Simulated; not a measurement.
# What AlAu (Pm-3m) distorts into

Aim: this structure of AlAu (Pm-3m) is to be tested for unstable modes, and one is followed downhill.

Method: DFT PBEsol, scalar-relativistic, plane waves, PAW; PAW set soft_1.

### 1. Set-up

It takes space group Pm-3m (No. 221, cubic). The conventional cell has a = 3.177 Å, b = 3.177 Å, c = 3.177 Å, α = 90.00°, β = 90.00°, γ = 90.00°. Nearest to Al lie 8 Au at 2.75 Å. Au has 8 Al at 2.75 Å nearest. Farther neighbours are not listed.

### 2. The dispersion

The cell comes from relaxations at this level that are not shown. Stability and thermal properties need the whole zone. Linear response on a 4×4×4 q mesh gives force constants as far as a supercell of that size would.

Input file input.yaml:

```yaml
crystal:
  lattice:
    - [3.1773803787, 0.0, 0.0]
    - [0.0, 3.1773803787, 0.0]
    - [0.0, 0.0, 3.1773803787]
  atoms:
    - { symbol: Al, position: [0.0, 0.0, 0.0] }
    - { symbol: Au, position: [0.5, 0.5, 0.5] }
kpoints:
  mp_grid: { grid: [16, 16, 16] }
hamiltonian:
  xc: pbesol
  pseudopotentials: { kind: paw, paw: { folder: soft_1 }, xc_functional: pbe }
scf:
  occupations: { method: methfessel_paxton, width: 0.2 }
output:
  eigenvalues: true
phonons:
  method: dfpt
  qmesh: [4, 4, 4]
  temperatures: { t_max: 1000, t_step: 50 }
  qpath:
    path:
      - [[0.0, 0.0, 0.0], [0.0, 0.5, 0.0], [0.5, 0.5, 0.0], [0.0, 0.0, 0.0], [0.5, 0.5, 0.5], [0.0, 0.5, 0.0]]
      - [[0.5, 0.5, 0.5], [0.5, 0.5, 0.0]]
    npoints: 10
```

Run with:

```sh
$ dft run input.yaml --threads 4 --pin off --max-ram 10240MiB --backend cpu --events-out ev --progress --plain --runs-dir out
```

Numbers of over 12 decimals in the logs are rounded to 6 here.

Log:

```text
Engine: dft, x86_64-unknown-linux-gnu
Pseudopotentials: kind: paw
Pseudopotential: Al, paw, valence charge 3, recommended cutoff 420 eV (normal), soft_1/Al.paw
Pseudopotential: Au, paw, valence charge 19, recommended cutoff 420 eV (normal), soft_1/Au.paw
Functional definition: PBEsol
  exchange = pbesol_x
  correlation = pbesol_c
Crystal: 2 atoms, lattice volume = 32.078 Å³
Basis set: ecut = 420 eV, 619 PW (Γ), exchange–correlation on 48×48×48 points (8 copies of the dense FFT grid, shifted against one another)
Bands: 15, of which v1, the nominal top of the filled ones, is band 11 counted from 1 (10 counted from 0)
Symmetry: 48 space group operations
k-points: 165 of 4096
Non-local potential: Al, projectors of the file, l = 0: 2, l = 1: 2, l = 2: 1
Non-local potential: Au, projectors of the file, l = 0: 3, l = 1: 2, l = 2: 2, l = 3: 1
PAW form: soft (Blöchl's): semilocal exchange-correlation on the pseudo side does not see the compensation charge
PAW frozen core: Al, regenerated for the run's functional, and the local potential with it (the file was generated under x = pbe(κ = 0.804, μ = 0.219515), c = pbe(β = 0.066725))
PAW frozen core: Au, regenerated for the run's functional, and the local potential with it (the file was generated under x = pbe(κ = 0.804, μ = 0.219515), c = pbe(β = 0.066725))
PAW one-centre angular grid: Al, 110 points (default); XC on 64 Gauss nodes
PAW one-centre angular grid: Au, 590 points (default); XC on 64 Gauss nodes
Initial density: superposition of atomic densities (chi_scale 0.1, normalization cell, long waves kept (reshape's long-wave potential 0.00 eV rms))
Initial wavefunctions: pseudopotential atomic-orbital guess
Functional: x = pbesol(κ = 0.804, μ = 0.123457), c = pbesol(β = 0.046)
SCF iter   1: F=—  HF=-13535.312844 eV  |F-HF|=—  |Δ(HF+E_count)|=         —  Δρ=1.12e-1  dr2=5.38e0  ethr=3.10e-3  ⟨swp⟩=4.1  Hψ=11231  notcnv=0
preconditioner: auto → none  [metal: Δε(μ)=0.009 eV  Ē_g=9.459 eV  σ=0.200 eV  W_gap=0.04  n_scr=6 (ndim 8)  ℏωp=24.5 eV  f_vac=0.000  D(μ)=0.86/eV (n_scr^D=6)  sad-step TF]
SCF iter   2: F=—  HF=-13534.481666 eV  |F-HF|=—  |Δ(HF+E_count)|=   8.31e-1  S|Δr|=    0.00e0  Δρ=6.62e-2  dr2=1.99e0  ethr=3.10e-3  ⟨swp⟩=2.7  Hψ=5290  notcnv=0  defer=6
SCF iter   3: F=—  HF=-13533.964081 eV  |F-HF|=—  |Δ(HF+E_count)|=   5.18e-1  S|Δr|=    0.00e0  Δρ=6.30e-3  dr2=2.08e-2  ethr=3.10e-3  ⟨swp⟩=2.1  Hψ=4270  notcnv=0  defer=6
SCF iter   4: F=—  HF=-13533.959179 eV  |F-HF|=—  |Δ(HF+E_count)|=   4.90e-3  S|Δr|=    0.00e0  Δρ=1.20e-3  dr2=5.01e-4  ethr=9.47e-5  ⟨swp⟩=2.1  Hψ=4695  notcnv=0  defer=6
SCF iter   5: F=—  HF=-13533.959066 eV  |F-HF|=—  |Δ(HF+E_count)|=   1.13e-4  S|Δr|=    0.00e0  Δρ=2.11e-4  dr2=1.81e-5  ethr=2.28e-6  ⟨swp⟩=2.4  Hψ=3473  notcnv=0  defer=6
SCF iter   6: F=—  HF=-13533.959063 eV  |F-HF|=—  |Δ(HF+E_count)|=   3.85e-6  S|Δr|=    0.00e0  Δρ=1.07e-5  dr2=6.07e-8  ethr=8.25e-8  ⟨swp⟩=2.2  Hψ=3489  notcnv=0  defer=6
SCF iter   7: F=—  HF=-13533.959062 eV  |F-HF|=—  |Δ(HF+E_count)|=   2.22e-7  S|Δr|=    0.00e0  Δρ=8.88e-7  dr2=1.32e-10  ethr=2.76e-10  ⟨swp⟩=2.1  Hψ=3636  notcnv=0  defer=6
SCF iter   8: F=-13533.959062 eV  HF=-13533.959062 eV  |F-HF|=3.64e-12  |Δ(HF+E_count)|=  6.37e-11  S|Δr|=    0.00e0  Δρ=1.57e-7  dr2=9.30e-12  ethr=1.00e-12  ⟨swp⟩=6.3  Hψ=11643  notcnv=0
the search or the solves at the SCF's close seem to have found levels that the self-consistency loop had missed (the run counts 1). By its estimate they hold under 1e-12 electrons; where the run keeps them, the occupations were computed again with them
SCF 1 converged in 8 iterations: F = -13533.959062 eV  dr2 = 9.30e-12
  greatest PAW one-centre occupation: 1.000 electrons in one spin orbital (limit 2), on the Au atom at site 1 (counted from 0), in its partial waves of l = 0
Initial density: read from a saved state, or passed on in memory by an earlier SCF of this step, an earlier step, the calling program or the single point that the run made first
iter 1 solved again at ethr=2.50e-9 eV; its pass at ethr=3.10e-3 eV (dr2=5.51e-7 eV) is discarded
SCF iter   1: F=—  HF=-13533.959062 eV  |F-HF|=—  |Δ(HF+E_count)|=         —  Δρ=1.66e-7  dr2=1.01e-11  ethr=2.50e-9  ⟨swp⟩=4.1  Hψ=19971  notcnv=0
preconditioner: auto → none  [metal: Δε(μ)=0.011 eV  Ē_g=10.369 eV  σ=0.200 eV  W_gap=0.05  n_scr=6 (ndim 8)  ℏωp=24.5 eV  f_vac=0.000  D(μ)=0.78/eV (n_scr^D=6)]
SCF iter   2: F=-13533.959062 eV  HF=-13533.959062 eV  |F-HF|=3.64e-12  |Δ(HF+E_count)|=   6.72e-8  S|Δr|=    0.00e0  Δρ=1.38e-7  dr2=5.05e-12  ethr=1.00e-12  ⟨swp⟩=2.6  Hψ=9888  notcnv=0
SCF 2 converged in 2 iterations: F = -13533.959062 eV  dr2 = 5.05e-12
phonons: the bands overlap, so this run is a metal and interpolates without the dipole-dipole term. If the crystal is really an insulator or semiconductor, its LO-TO splitting is missing
NSCF: frozen V_eff on 165 k-points
NSCF: frozen V_eff on 405 k-points
DFPT response loops at q = (0, 0, 0) (fractional): preconditioner auto → Kerker (q_TF=auto, 2.562 Å⁻¹) (partly filled bands, converged f_vac=0.000); β = 1.00, the filter's whole step (`scf.mixing.beta` (0.50) is not read by the response loops under this deck's `scf.mixing.preconditioner`; to damp them name `kerker` or `kerker_dos`, under which they read `scf.mixing.beta`, and type it under 1.00, their step now; both keys bind the ground state too); Broyden in place of MSR1
NSCF: frozen V_eff on 2592 k-points
DFPT response loops at q = (0, 0, 0.25) (fractional): mixed as the last ones told, above
NSCF: frozen V_eff on 1458 k-points
DFPT response loops at q = (0, 0, -0.5) (fractional): mixed as the last ones told, above
NSCF: frozen V_eff on 4608 k-points
DFPT response loops at q = (0, 0.25, 0.25) (fractional): mixed as the last ones told, above
NSCF: frozen V_eff on 2592 k-points
DFPT response loops at q = (0, 0.25, -0.5) (fractional): mixed as the last ones told, above
NSCF: frozen V_eff on 1458 k-points
DFPT response loops at q = (0, -0.5, -0.5) (fractional): mixed as the last ones told, above
NSCF: frozen V_eff on 4352 k-points
DFPT response loops at q = (0.25, 0.25, 0.25) (fractional): mixed as the last ones told, above
NSCF: frozen V_eff on 4608 k-points
DFPT response loops at q = (0.25, 0.25, -0.5) (fractional): mixed as the last ones told, above
NSCF: frozen V_eff on 2592 k-points
DFPT response loops at q = (0.25, -0.5, -0.5) (fractional): mixed as the last ones told, above
NSCF: frozen V_eff on 810 k-points
DFPT response loops at q = (-0.5, -0.5, -0.5) (fractional): mixed as the last ones told, above
SCF converged after 8 iterations
Stability not checked: this state was not tested for a lower state beside it, because cold or Methfessel-Paxton smearing, or corrected tetrahedra, fill the levels in a way that the test cannot read (fill_not_monotonic; see scf.lower_state_search)
Free energy (F): -13533.959062 eV
Harris-Foulkes:  -13533.959062 eV  (|F-HF|=3.64e-12)
Internal energy: -13533.958621 eV  (E = F + TS)
E sigma→0 (E₀):  -13533.958952 eV
Entropy (-TS):   -0.000441 eV (-0.221 meV/atom)
Fermi energy:    15.997068 eV
--- Per-component energies (eV) ---
  E_band       = -291.930362
  E_kinetic    = 601.460001
  E_local      = -2409.630157  (includes V_loc(G=0)·N_el)
  E_nonlocal   = 108.376199
  E_hartree    = 1050.123706
  E_xc         = -253.020458
  E_vxc        = -292.482957  (∫ρ·V_xc dr)
  E_paw        = -10045.635442  (= ΣΔE_a)
  E_vpaw       = -399.902275  (= ΣTr[D̂ρ^β])
  E_aug_tail   = 0.001591  (compensation charges beyond the density's cutoff)
  E_ewald      = -2585.962729
  E_core_change = 0.328666  (= ΣΔE_core)
  E_smearing   = -0.000441  (= −TS)
  E_closure    = 0.000000  (closes the sum)
  Σ components = -13533.959062   (vs F -13533.959062, Δ=0.00e0)
--- Band table (eV; the first three rows and the last of 165) ---
  k-point 0: bands = [... 7 lower, 11.0934, 11.0934, 11.0934, 18.7742, 18.7742, 18.7742, 23.0628, 23.3926]
  k-point 1: bands = [... 7 lower, 11.0496, 11.0496, 11.0980, 18.2425, 18.8788, 18.8788, 23.2120, 23.3161]
  k-point 2: bands = [... 7 lower, 10.9292, 10.9292, 11.1113, 17.1279, 19.1817, 19.1817, 23.1020, 23.3282]
  k-point 164: bands = [... 7 lower, 12.0463, 12.0463, 15.6239, 16.7183, 16.7183, 16.7183, 18.2421, 19.6988]
--- Phonons (Γ-DFPT): 2 representative perturbations + reference (Σ response iterations 7) ---
  ASR residual: 1.262e-4 → 0.000e0 eV/Å²; symmetrization residual: 6.966e-8 eV/Å²
  ASR residual per site (eV/Å²): 8.37e-6 1.26e-4
  Γ frequencies (cm⁻¹): 0.00 0.00 0.00 158.15 158.15 158.15
--- Phonons (arbitrary-q DFPT): 10 irreducible q on the 4×4×4 mesh ---
  q = [0.0000, 0.0000, 0.0000] (star 1, of the zone-centre solve; hermiticity 6.38e-8, symmetrization 2.22e-12): -0.00 -0.00 0.00 158.15 158.15 158.15
  q = [0.0000, 0.0000, 0.2500] (star 6, 4 solved perturbations in 4032 linear systems a pass and spin channel, the states on 1296 of 4096 k-point pairs; hermiticity 5.69e-7, symmetrization 3.31e-14): 22.70 22.70 64.93 170.86 170.86 224.96
  q = [0.0000, 0.0000, -0.5000] (star 3, 4 solved perturbations in 2268 linear systems a pass and spin channel, the states on 729 of 4096 k-point pairs; hermiticity 9.31e-14, symmetrization 3.41e-13): 30.90 30.90 79.73 178.55 178.55 283.16
  q = [0.0000, 0.2500, 0.2500] (star 12, 4 solved perturbations in 7056 linear systems a pass and spin channel, the states on 2304 of 4096 k-point pairs; hermiticity 5.05e-7, symmetrization 1.97e-13): -10.79 26.01 68.62 172.90 201.24 240.25
  q = [0.0000, 0.2500, -0.5000] (star 12, 6 solved perturbations on 1296 of 4096 k-point pairs; hermiticity 6.96e-7, symmetrization 5.01e-14): 20.17 49.13 49.29 172.48 212.06 256.53
  q = [0.0000, -0.5000, -0.5000] (star 3, 4 solved perturbations in 2268 linear systems a pass and spin channel, the states on 729 of 4096 k-point pairs; hermiticity 1.43e-6, symmetrization 3.16e-13): -42.52 -42.52 -23.08 163.78 234.72 234.72
  q = [0.2500, 0.2500, 0.2500] (star 8, 2 solved perturbations on 2176 of 4096 k-point pairs; hermiticity 5.90e-7, symmetrization 2.96e-12): 39.43 39.43 49.03 200.42 200.42 230.78
  q = [0.2500, 0.2500, -0.5000] (star 12, 4 solved perturbations in 7056 linear systems a pass and spin channel, the states on 2304 of 4096 k-point pairs; hermiticity 6.23e-7, symmetrization 1.42e-12): 32.51 34.80 54.60 200.75 207.11 237.89
  q = [0.2500, -0.5000, -0.5000] (star 6, 4 solved perturbations in 4032 linear systems a pass and spin channel, the states on 1296 of 4096 k-point pairs; hermiticity 6.16e-7, symmetrization 3.12e-13): 36.64 36.64 58.27 197.29 226.95 226.95
  q = [-0.5000, -0.5000, -0.5000] (star 1, 2 solved perturbations on 405 of 4096 k-point pairs; hermiticity 3.69e-13, symmetrization 1.59e-12): 69.40 69.40 69.40 219.86 219.86 219.86
  sum rule: each row above includes the acoustic sum rule's correction from the zone centre's row sums; it moved no ω² by more than (0.42 cm⁻¹)²
  mesh force constants: q→R imaginary residual 4.58e-18; ASR residual 1.262e-4 → 0.000e0 eV/Å²; symmetrization residual 1.776e-15 eV/Å²
  interpolated dispersion: 62 rows × 6 modes
  density of states and harmonic sums: on the 20×20×20 q-mesh, interpolated from the force constants of a 4×4×4 supercell (no non-analytic term)
  largest difference from the sums on the solved wave vectors: F 6.14e-2 eV, S 7.42e-5 and C_V 1.34e-5 eV/K
  zero-point energy: 0.045748 eV/cell   skipped modes (ω ≤ 0): 86, of them read as no rigid motion or as one in doubt: 83 (2.259e-1 modes/cell left out, lowest -42.52 cm⁻¹)   left out of the sums: 3.77e-2 of the cell's modes: C_V's classical limit lies that fraction below 3 k_B per atom; for a crystal, a wire or a layer, F and S can be off by more, and a phonons.interpolated_qmesh denser along its periods is the remedy for the sampling
```

It took 3.6 min on 4 threads of Intel Xeon 6975P-C (Granite Rapids), shared host; peak memory 2.5 GiB.

This step gave:

- volume per atom: 16.04 Å³
- gap on the k-mesh: 0 eV
- sum-rule residual before enforcement: 1.26e-4 eV/Å²
- lowest frequency on the path: -42.52 cm⁻¹
- point group: m-3m
- highest frequency on the path or at a solved wavevector: 283.2 cm⁻¹
- highest optical mode at the zone centre (no LO-TO term): 158.2 cm⁻¹
- lowest optical zone-centre mode: 158.2 cm⁻¹
- lowest mode on the q mesh (acoustic modes at Γ apart): -42.52 cm⁻¹

Frequencies (cm⁻¹) solved at each irreducible wavevector; negative means imaginary. Frequencies by wavevector, by row:

```csv
q in reciprocal lattice units,star,mode 1,mode 2,mode 3,mode 4,mode 5,mode 6
0 0 0,1,0,0,0,158.2,158.2,158.2
0 0 0.25,6,22.7,22.7,64.9,170.9,170.9,225
0 0 -0.5,3,30.9,30.9,79.7,178.6,178.6,283.2
0 0.25 0.25,12,-10.8,26,68.6,172.9,201.2,240.2
0 0.25 -0.5,12,20.2,49.1,49.3,172.5,212.1,256.5
0 -0.5 -0.5,3,-42.5,-42.5,-23.1,163.8,234.7,234.7
0.25 0.25 0.25,8,39.4,39.4,49,200.4,200.4,230.8
0.25 0.25 -0.5,12,32.5,34.8,54.6,200.8,207.1,237.9
0.25 -0.5 -0.5,6,36.6,36.6,58.3,197.3,226.9,226.9
-0.5 -0.5 -0.5,1,69.4,69.4,69.4,219.9,219.9,219.9
```

Interpolated from a 4×4×4 q mesh. Phonon branches along the path, in cm⁻¹:

```csv
point,branch 1,branch 2,branch 3,branch 4,branch 5,branch 6
Γ,0,0,0,158,158,158
halfway,23,23,65,171,171,225
X,31,31,80,178,178,283
halfway,20,49,49,172,212,256
M,-42,-42,-23,164,235,235
halfway,-11,26,69,173,201,240
Γ,0,0,0,158,158,158
halfway,39,39,49,200,200,231
R,69,69,69,220,220,220
halfway,32,35,55,201,207,238
X,31,31,80,178,178,283
jump to R,69,69,69,220,220,220
halfway,37,37,58,197,227,227
M,-42,-42,-23,164,235,235
```

The phonon branches as a text plot (rows in cm⁻¹):

```
    276 |      ****                                    ***
    263 |     *    *                                  *
    249 |    *      **    ***                        *
    236 |             ****   *          *          **         ***
    222 |   *       **   **   *        * **********       ****
    209 |          *       **  *     **  ***      ***      **
    195 |         *          **     *  **           ***      *
    181 |  *  *****            **    **                ***    *
    168 |*****     *************** **                          **
    154 |**                      ***
    141 |
    127 |
    114 |
    100 |
     86 |       *                                        *
     73 |    *** **        ***               *****     ** **
     59 |   *      *      *   **     ***   ***   **** *    ***
     46 |  *      ***           *   *   *****     *  ***    *
     32 | *   ***** **   *   *   * *   *           *******   **
     19 |* ***     **     *** ***    **                        *
      5 |**          *           ** *
     -9 |            *   * **** ** *
    -22 |             *** *    *                              * *
    -36 |             ****                                     **
         Γ      X      M          Γ            R        X|R     M
```

Symmetry leaves 10 wavevectors to solve. The lowest mode among them, the acoustic zeros apart, lies at q = (0, -0.5, -0.5) and is imaginary, 42.5i cm⁻¹, so the energy falls along it.

### 3. The mode frozen in, largest atomic shift 0 Å

The mode followed lies at q = (0, -0.5, -0.5) with frequency 42.5i cm⁻¹ and is 2-fold degenerate, the softest among the wavevectors solved. At small amplitude the distorted cell has space group no. 65 by a symmetry search on the positions. The undistorted cell that holds it gives the zero of energy on the same k mesh.

System of this step: AlAu. Symmetry: Pm-3m, No. 221, cubic system. The conventional cell has a = 3.177 Å, b = 3.177 Å, c = 3.177 Å, α = 90.00°, β = 90.00°, γ = 90.00°. Nearest to Al lie 8 Au at 2.75 Å. Nearest to Au lie 8 Al at 2.75 Å. Farther neighbours are not listed.

input.yaml, the sections that differ from step 2:

```yaml
crystal:
  lattice:
    - [-3.1773803787, 0.0, 0.0]
    - [0.0, -3.1773803787, -3.1773803787]
    - [0.0, -3.1773803787, 3.1773803787]
  atoms:
    - { symbol: Al, position: [0.0, 0.0, 0.0] }
    - { symbol: Al, position: [0.0, 0.5, 0.5] }
    - { symbol: Au, position: [0.5, 0.0, 0.5] }
    - { symbol: Au, position: [0.5, 0.5, 0.0] }
kpoints:
  mp_grid: { grid: [14, 10, 10] }
output:
  forces: true
  stress: true
  eigenvalues: true
# hamiltonian, scf: as in step 2
# phonons: removed
```

Log:

```text
[...]
Crystal: 4 atoms, lattice volume = 64.156 Å³
Basis set: ecut = 420 eV, 1243 PW (Γ), exchange–correlation on 48×64×64 points (8 copies of the dense FFT grid, shifted against one another)
Bands: 27, of which v1, the nominal top of the filled ones, is band 22 counted from 1 (21 counted from 0)
Symmetry: 32 space group operations
[...]
k-points: 168 of 1400
[...]
k-point 0: bands = [... 18 lower, 11.9942, 12.2445, 12.2445, 14.6744, 16.8746, 18.7742, 18.7742, 18.7745, ... 1 higher]
  k-point 1: bands = [... 18 lower, 11.5365, 11.8010, 12.7481, 15.0644, 17.1318, 18.4394, 18.5276, 18.9085, ... 1 higher]
  k-point 2: bands = [... 18 lower, 11.0235, 11.0758, 13.3994, 15.5433, 17.7563, 17.9268, 18.0187, 19.2984, ... 1 higher]
  k-point 167: bands = [... 18 lower, 12.2439, 12.2439, 12.2454, 12.2454, 14.6740, 14.6740, 16.8741, 16.8741, ... 1 higher]
[key lines of the parts left out:]
SCF converged after 8 iterations
Free energy (F): -27067.922129 eV
Fermi energy:    15.984981 eV
P = ⅓ Tr σ = -0.0831 GPa (-0.831 kbar)
```

It took 2 s on 4 threads; peak memory 0.55 GiB.

Numbers from this step:

| Item | Value |
| --- | --- |
| pressure | -0.08309 GPa |
| energy from the undistorted cell | 0 meV/atom |

The run ends at a pressure of -0.08 GPa.

### 4. The mode frozen in, largest atomic shift 0.14 Å

The atoms are moved along the unstable eigenvector, the largest shift by 0.14 Å, with the cell fixed.

input.yaml, the sections that differ from step 3:

```yaml
crystal:
  lattice:
    - [-3.1773803787, 0.0, 0.0]
    - [0.0, -3.1773803787, -3.1773803787]
    - [0.0, -3.1773803787, 3.1773803787]
  atoms:
    - { symbol: Al, position: [0.0, -0.0220307271, 0.0220307271] }
    - { symbol: Al, position: [0.0, 0.5220307271, 0.4779692729] }
    - { symbol: Au, position: [0.5, 0.0216175691, 0.5216175691] }
    - { symbol: Au, position: [0.5, 0.4783824309, -0.0216175691] }
# kpoints, hamiltonian, scf, output: as in step 3
```

Log:

```text
[...]
Crystal: 4 atoms, lattice volume = 64.156 Å³
Basis set: ecut = 420 eV, 1243 PW (Γ), exchange–correlation on 48×64×64 points (8 copies of the dense FFT grid, shifted against one another)
Bands: 27, of which v1, the nominal top of the filled ones, is band 22 counted from 1 (21 counted from 0)
Symmetry: 8 space group operations
[...]
k-points: 248 of 1400
[...]
k-point 0: bands = [... 18 lower, 11.9141, 12.1689, 12.5229, 14.5797, 16.7534, 18.7703, 18.8543, 19.1412, ... 1 higher]
  k-point 1: bands = [... 18 lower, 11.5248, 11.9413, 12.7584, 14.9754, 17.0116, 18.5544, 18.8245, 18.9042, ... 1 higher]
  k-point 2: bands = [... 18 lower, 11.0785, 11.3925, 13.3463, 15.4242, 17.7406, 18.0596, 18.1803, 19.2936, ... 1 higher]
  k-point 247: bands = [... 18 lower, 12.1944, 12.2855, 12.4637, 12.4727, 14.6414, 14.6677, 16.6724, 16.8750, ... 1 higher]
[key lines of the parts left out:]
SCF converged after 8 iterations
Free energy (F): -27067.932651 eV
Fermi energy:    15.918122 eV
P = ⅓ Tr σ = -0.1182 GPa (-1.182 kbar)
```

The job ended after 3.1 s (4 threads; peak memory 0.63 GiB; 11 s of CPU time).

Numbers from this step:

```yaml
pressure: -0.1182 GPa
energy_from_the_undistorted_cell: -2.637 meV/atom
```

The energy, extrapolated to zero smearing, is -2.64 meV/atom against the undistorted cell.

The run ends at a pressure of -0.12 GPa, with forces up to 0.051 eV/Å.

### 5. Energy along the mode, all amplitudes (two of the runs are shown above)

An imaginary frequency means negative curvature, so the energy should fall and then rise again as anharmonic terms take over.

Numbers from this step:

```yaml
depth_at_the_lowest_point_sampled: 2.637 meV/atom
largest_atomic_shift_at_that_point: 0.14 Å
```

Energy from the parent against largest atomic shift:

```csv
largest atomic shift (Å),energy from the parent (meV/atom)
0.0000,0
0.0400,-0.569
0.0800,-1.95
0.1400,-2.64
0.2200,11.0
```

Displacement at unit largest shift by atom:

```csv
atom,x (Å),y (Å),z (Å),size
Al1,0.00,0.00,1.00,1.00
Al2,0.00,0.00,-1.00,1.00
Au3,0.00,-0.98,0.00,0.98
Au4,0.00,0.98,0.00,0.98
```

The lowest of the steps tried is at 0.14 Å, 2.64 meV/atom below the parent; the bottom of the well need not coincide with a step.

(Continued in part 2 of 2.)

[Logs are printed without paths, hosts, clocks, repeated set-up lines and the standing remarks that a program may print on its own settings, such as how far it seeks lower states.]

[Hosts, paths, dates, database ids (printed as entryN), source tags and the programs' standing remarks are cut or masked in the printed files.]
